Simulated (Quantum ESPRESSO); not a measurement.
**MnSb: parallel and opposed starts**

Wanted: the moments of MnSb and the energy of each order that was tried.

Method: LDA; plane waves with GBRV 1.5 LDA potentials, no spin-orbit coupling, in Quantum ESPRESSO 7.5.

Most raw output is cut from this account.

The database entry behind the starting cell differs from later determinations by our own check (a about 0.5 % long), so it need not match the best structure at ambient conditions.

## (1) Starting point

The structure is hexagonal, space group P6_3/mmc (No. 194). The conventional cell has a = 4.150 Å, b = 4.150 Å, c = 5.780 Å, α = 90.00°, β = 90.00°, γ = 120.00°. Mn has 6 Sb at 2.80 Å and 2 Mn at 2.89 Å nearest. Sb has 6 Mn at 2.80 Å nearest. Farther neighbours are not listed.

The cell comes from the Crystallography Open Database.

## (2) Run 1 (ferro ++)

The signs are those of the starting moments on the seeded atoms, the atoms that are given a moment.

Contents of pw.in:

```
&CONTROL
  calculation = 'scf'
  prefix = 'pwscf'
  outdir = './tmp'
  pseudo_dir = './pseudo'
  disk_io = 'nowf'
/
&SYSTEM
  ibrav = 0
  nat = 4
  ntyp = 2
  ecutwfc = 40
  ecutrho = 280
  nbnd = 43
  occupations = 'smearing'
  smearing = 'fd'
  degauss = 0.00734986
  nspin = 2
  starting_magnetization(1) = 0.2333
  starting_magnetization(2) = 0
/
&ELECTRONS
  conv_thr = 8d-09
  electron_maxstep = 150
  mixing_beta = 0.3
/
ATOMIC_SPECIES
Mn     54.9380 mn_lda_v1.5.uspp.F.UPF
Sb    121.7600 sb_lda_v1.4.uspp.F.UPF
CELL_PARAMETERS angstrom
   4.1500000000    0.0000000000    0.0000000000
  -2.0750000000    3.5940054257    0.0000000000
   0.0000000000    0.0000000000    5.7800000000
ATOMIC_POSITIONS crystal
Mn      0.0000000000    0.0000000000    0.0000000000
Mn      0.0000000000    0.0000000000    0.5000000000
Sb      0.3333333333    0.6666666667    0.2500000000
Sb      0.6666666667    0.3333333333    0.7500000000
K_POINTS automatic
8 8 8 0 0 0
```

Started as:

```
$ OMP_NUM_THREADS=1 mpirun -n 4 pw.x -nk 4 -in pw.in > pw.out
```

Elapsed: 39 s, on 4 MPI ranks of Intel Xeon Platinum 8375C at 2.90GHz (Ice Lake), shared host; peak memory 0.63 GiB.

Spin moment in the atom's sphere by atom:

```csv
atom,spin moment in the atom's sphere (μB)
Mn1,3.29
Mn2,3.29
Sb3,-0.11
Sb4,-0.11
```

Numbers from this step:

```yaml
smearing_term_ts: 0.08856 eV
magnetization: 6.498 μB
absolute_magnetization: 7.206 μB
final_state: ferromagnetic
```

## (3) Run 2 (antiferro +−)

Edit pw.in of step 2 so:

```diff
@@ -10,6 +10,6 @@
   nat = 4
-  ntyp = 2
+  ntyp = 3
   ecutwfc = 40
   ecutrho = 280
-  nbnd = 43
+  nbnd = 39
   occupations = 'smearing'
@@ -19,3 +19,4 @@
   starting_magnetization(1) = 0.2333
-  starting_magnetization(2) = 0
+  starting_magnetization(2) = -0.2333
+  starting_magnetization(3) = 0
 /
@@ -27,3 +28,4 @@
 ATOMIC_SPECIES
-Mn     54.9380 mn_lda_v1.5.uspp.F.UPF
+Mn1    54.9380 mn_lda_v1.5.uspp.F.UPF
+Mn2    54.9380 mn_lda_v1.5.uspp.F.UPF
 Sb    121.7600 sb_lda_v1.4.uspp.F.UPF
@@ -34,4 +36,4 @@
 ATOMIC_POSITIONS crystal
-Mn      0.0000000000    0.0000000000    0.0000000000
-Mn      0.0000000000    0.0000000000    0.5000000000
+Mn1     0.0000000000    0.0000000000    0.0000000000
+Mn2     0.0000000000    0.0000000000    0.5000000000
 Sb      0.3333333333    0.6666666667    0.2500000000
```

Wall time 45 s (4 MPI ranks); peak memory 0.67 GiB.

Spin moment in the atom's sphere by atom:

```csv
atom,spin moment in the atom's sphere (μB)
Mn1,3.22
Mn2,-3.22
Sb3,0.00
Sb4,0.00
```

Numbers from this step:

```yaml
smearing_term_ts: 0.1359 eV
magnetization: 0 μB
absolute_magnetization: 6.923 μB
final_state: antiferromagnetic
```

## (4) Run 3, typed as antiferro q=(0,1/2,0) +−−+

This order needs a doubled cell of 8 atoms. The wavevector q is in fractions of the reciprocal vectors of the crystal's primitive cell, as the cells of these inputs are built from it; moments change sign between cells as cos(2π q·R).

Contents of pw.in:

```
&CONTROL
  calculation = 'scf'
  prefix = 'pwscf'
  outdir = './tmp'
  pseudo_dir = './pseudo'
  disk_io = 'nowf'
/
&SYSTEM
  ibrav = 0
  nat = 8
  ntyp = 3
  ecutwfc = 40
  ecutrho = 280
  nbnd = 74
  occupations = 'smearing'
  smearing = 'fd'
  degauss = 0.00734986
  nspin = 2
  starting_magnetization(1) = 0.2333
  starting_magnetization(2) = -0.2333
  starting_magnetization(3) = 0
/
&ELECTRONS
  conv_thr = 1.6d-08
  electron_maxstep = 150
  mixing_beta = 0.3
/
ATOMIC_SPECIES
Mn1    54.9380 mn_lda_v1.5.uspp.F.UPF
Mn2    54.9380 mn_lda_v1.5.uspp.F.UPF
Sb    121.7600 sb_lda_v1.4.uspp.F.UPF
CELL_PARAMETERS angstrom
   4.1500000000    0.0000000000    0.0000000000
  -4.1500000000    7.1880108514    0.0000000000
   0.0000000000    0.0000000000    5.7800000000
ATOMIC_POSITIONS crystal
Mn1     0.0000000000    0.0000000000    0.0000000000
Mn2     0.0000000000    0.5000000000    0.0000000000
Mn2     0.0000000000    0.0000000000    0.5000000000
Mn1     0.0000000000    0.5000000000    0.5000000000
Sb      0.3333333333    0.3333333334    0.2500000000
Sb      0.3333333333    0.8333333333    0.2500000000
Sb      0.6666666667    0.1666666666    0.7500000000
Sb      0.6666666667    0.6666666666    0.7500000000
K_POINTS automatic
8 4 8 0 0 0
```

Elapsed: 4.3 min, on 4 MPI ranks; peak memory 1.5 GiB; 17 min of CPU time.

Spin moment in the atom's sphere by atom:

```csv
atom,spin moment in the atom's sphere (μB)
Mn1,3.27
Mn2,-3.27
Mn3,-3.27
Mn4,3.27
Sb5,0.00
Sb6,0.00
Sb7,0.00
Sb8,0.00
```

Read from the output:

```
smearing term TS       : 0.2316 eV
magnetization          : 0 μB
absolute magnetization : 14.12 μB
final state            : antiferromagnetic
```

## (5) Run 4, typed as no spin polarisation

Contents of pw.in:

```
&CONTROL
  calculation = 'scf'
  prefix = 'pwscf'
  outdir = './tmp'
  pseudo_dir = './pseudo'
  disk_io = 'nowf'
/
&SYSTEM
  ibrav = 0
  nat = 4
  ntyp = 2
  ecutwfc = 40
  ecutrho = 280
  nbnd = 39
  occupations = 'smearing'
  smearing = 'fd'
  degauss = 0.00734986
/
&ELECTRONS
  conv_thr = 8d-09
  electron_maxstep = 150
  mixing_beta = 0.3
/
ATOMIC_SPECIES
Mn     54.9380 mn_lda_v1.5.uspp.F.UPF
Sb    121.7600 sb_lda_v1.4.uspp.F.UPF
CELL_PARAMETERS angstrom
   4.1500000000    0.0000000000    0.0000000000
  -2.0750000000    3.5940054257    0.0000000000
   0.0000000000    0.0000000000    5.7800000000
ATOMIC_POSITIONS crystal
Mn      0.0000000000    0.0000000000    0.0000000000
Mn      0.0000000000    0.0000000000    0.5000000000
Sb      0.3333333333    0.6666666667    0.2500000000
Sb      0.6666666667    0.3333333333    0.7500000000
K_POINTS automatic
8 8 8 0 0 0
```

Wall time 17 s (4 MPI ranks); peak memory 0.5 GiB.

Read from the output:

```yaml
smearing_term_ts: 0.3407 eV
final_state: non-magnetic (no spin polarisation)
```

## (6) Ranking

An order is kept where moments of 0.15 μB or more survive with the typed signs; meshes match where a doubled cell samples the same k points as the first cell.

Orders:

```csv
start,final state,typed order kept,energy over the lowest (meV a seeded atom),largest site moment (μB),net moment (μB a cell of the first run),mesh matched,CPU time (s)
ferro ++,ferromagnetic,yes,0,3.294,6.498,yes,154.4
antiferro +-,antiferromagnetic,yes,97.75,3.218,0,yes,180.4
"antiferro q=(0,1/2,0) +--+",antiferromagnetic,yes,104,3.266,0,yes,1030
no spin polarisation,non-magnetic,-,735.5,0,0,yes,68.53
```

## (7) A Heisenberg model

E = −Σ J e·e over ordered pairs of unit vectors, so each pair counts twice. As many shells are taken as there are differences of energy, so the couplings are solved for and no residual tests the model; further shells are folded in, and shells whose pairs keep their relative signs in all orders cancel and are not probed. Couplings from the energies:

```csv
pair,distance (Å),neighbours an atom,J (meV)
Mn-Mn,2.89,2,24.44
Mn-Mn,4.15,6,0.779
```

## (8) What came out

* lowest state found: ferromagnetic (from ferro ++)
* largest site moment: 3.29 μB
* next state with moments: antiferromagnetic, 97.7 meV a seeded atom higher
* state without moments: 735 meV a seeded atom higher
* J of the weightiest shell (Mn-Mn, 2.89 Å; E = −Σ J e·e, ordered pairs): 24.4 meV

What this shows: Forming the moments gains more than four times the spread of the orders, as local moments do. The largest moment changes by 2.3 % between the kept orders, as for well localised moments. This is the lowest of 4 collinear or spinless starts, no proof of the ground state. Energies are free energies at an electronic temperature of 1160 K, which lowers moments and differences where the moments are itinerant.

[Logs and program files are shortened in this print: banners, set-up blocks, solver, clock and traceback lines can be left out without a mark of their own.]

[Logs are printed without paths, hosts, clocks, repeated set-up lines and the standing remarks that a program may print on its own settings, such as how far it seeks lower states.]

[Hosts, paths, dates, database ids (printed as entryN), source tags and the programs' standing remarks are cut or masked in the printed files.]

[Where a cell is said to come from a database of computed structures, the database is the Materials Project.]
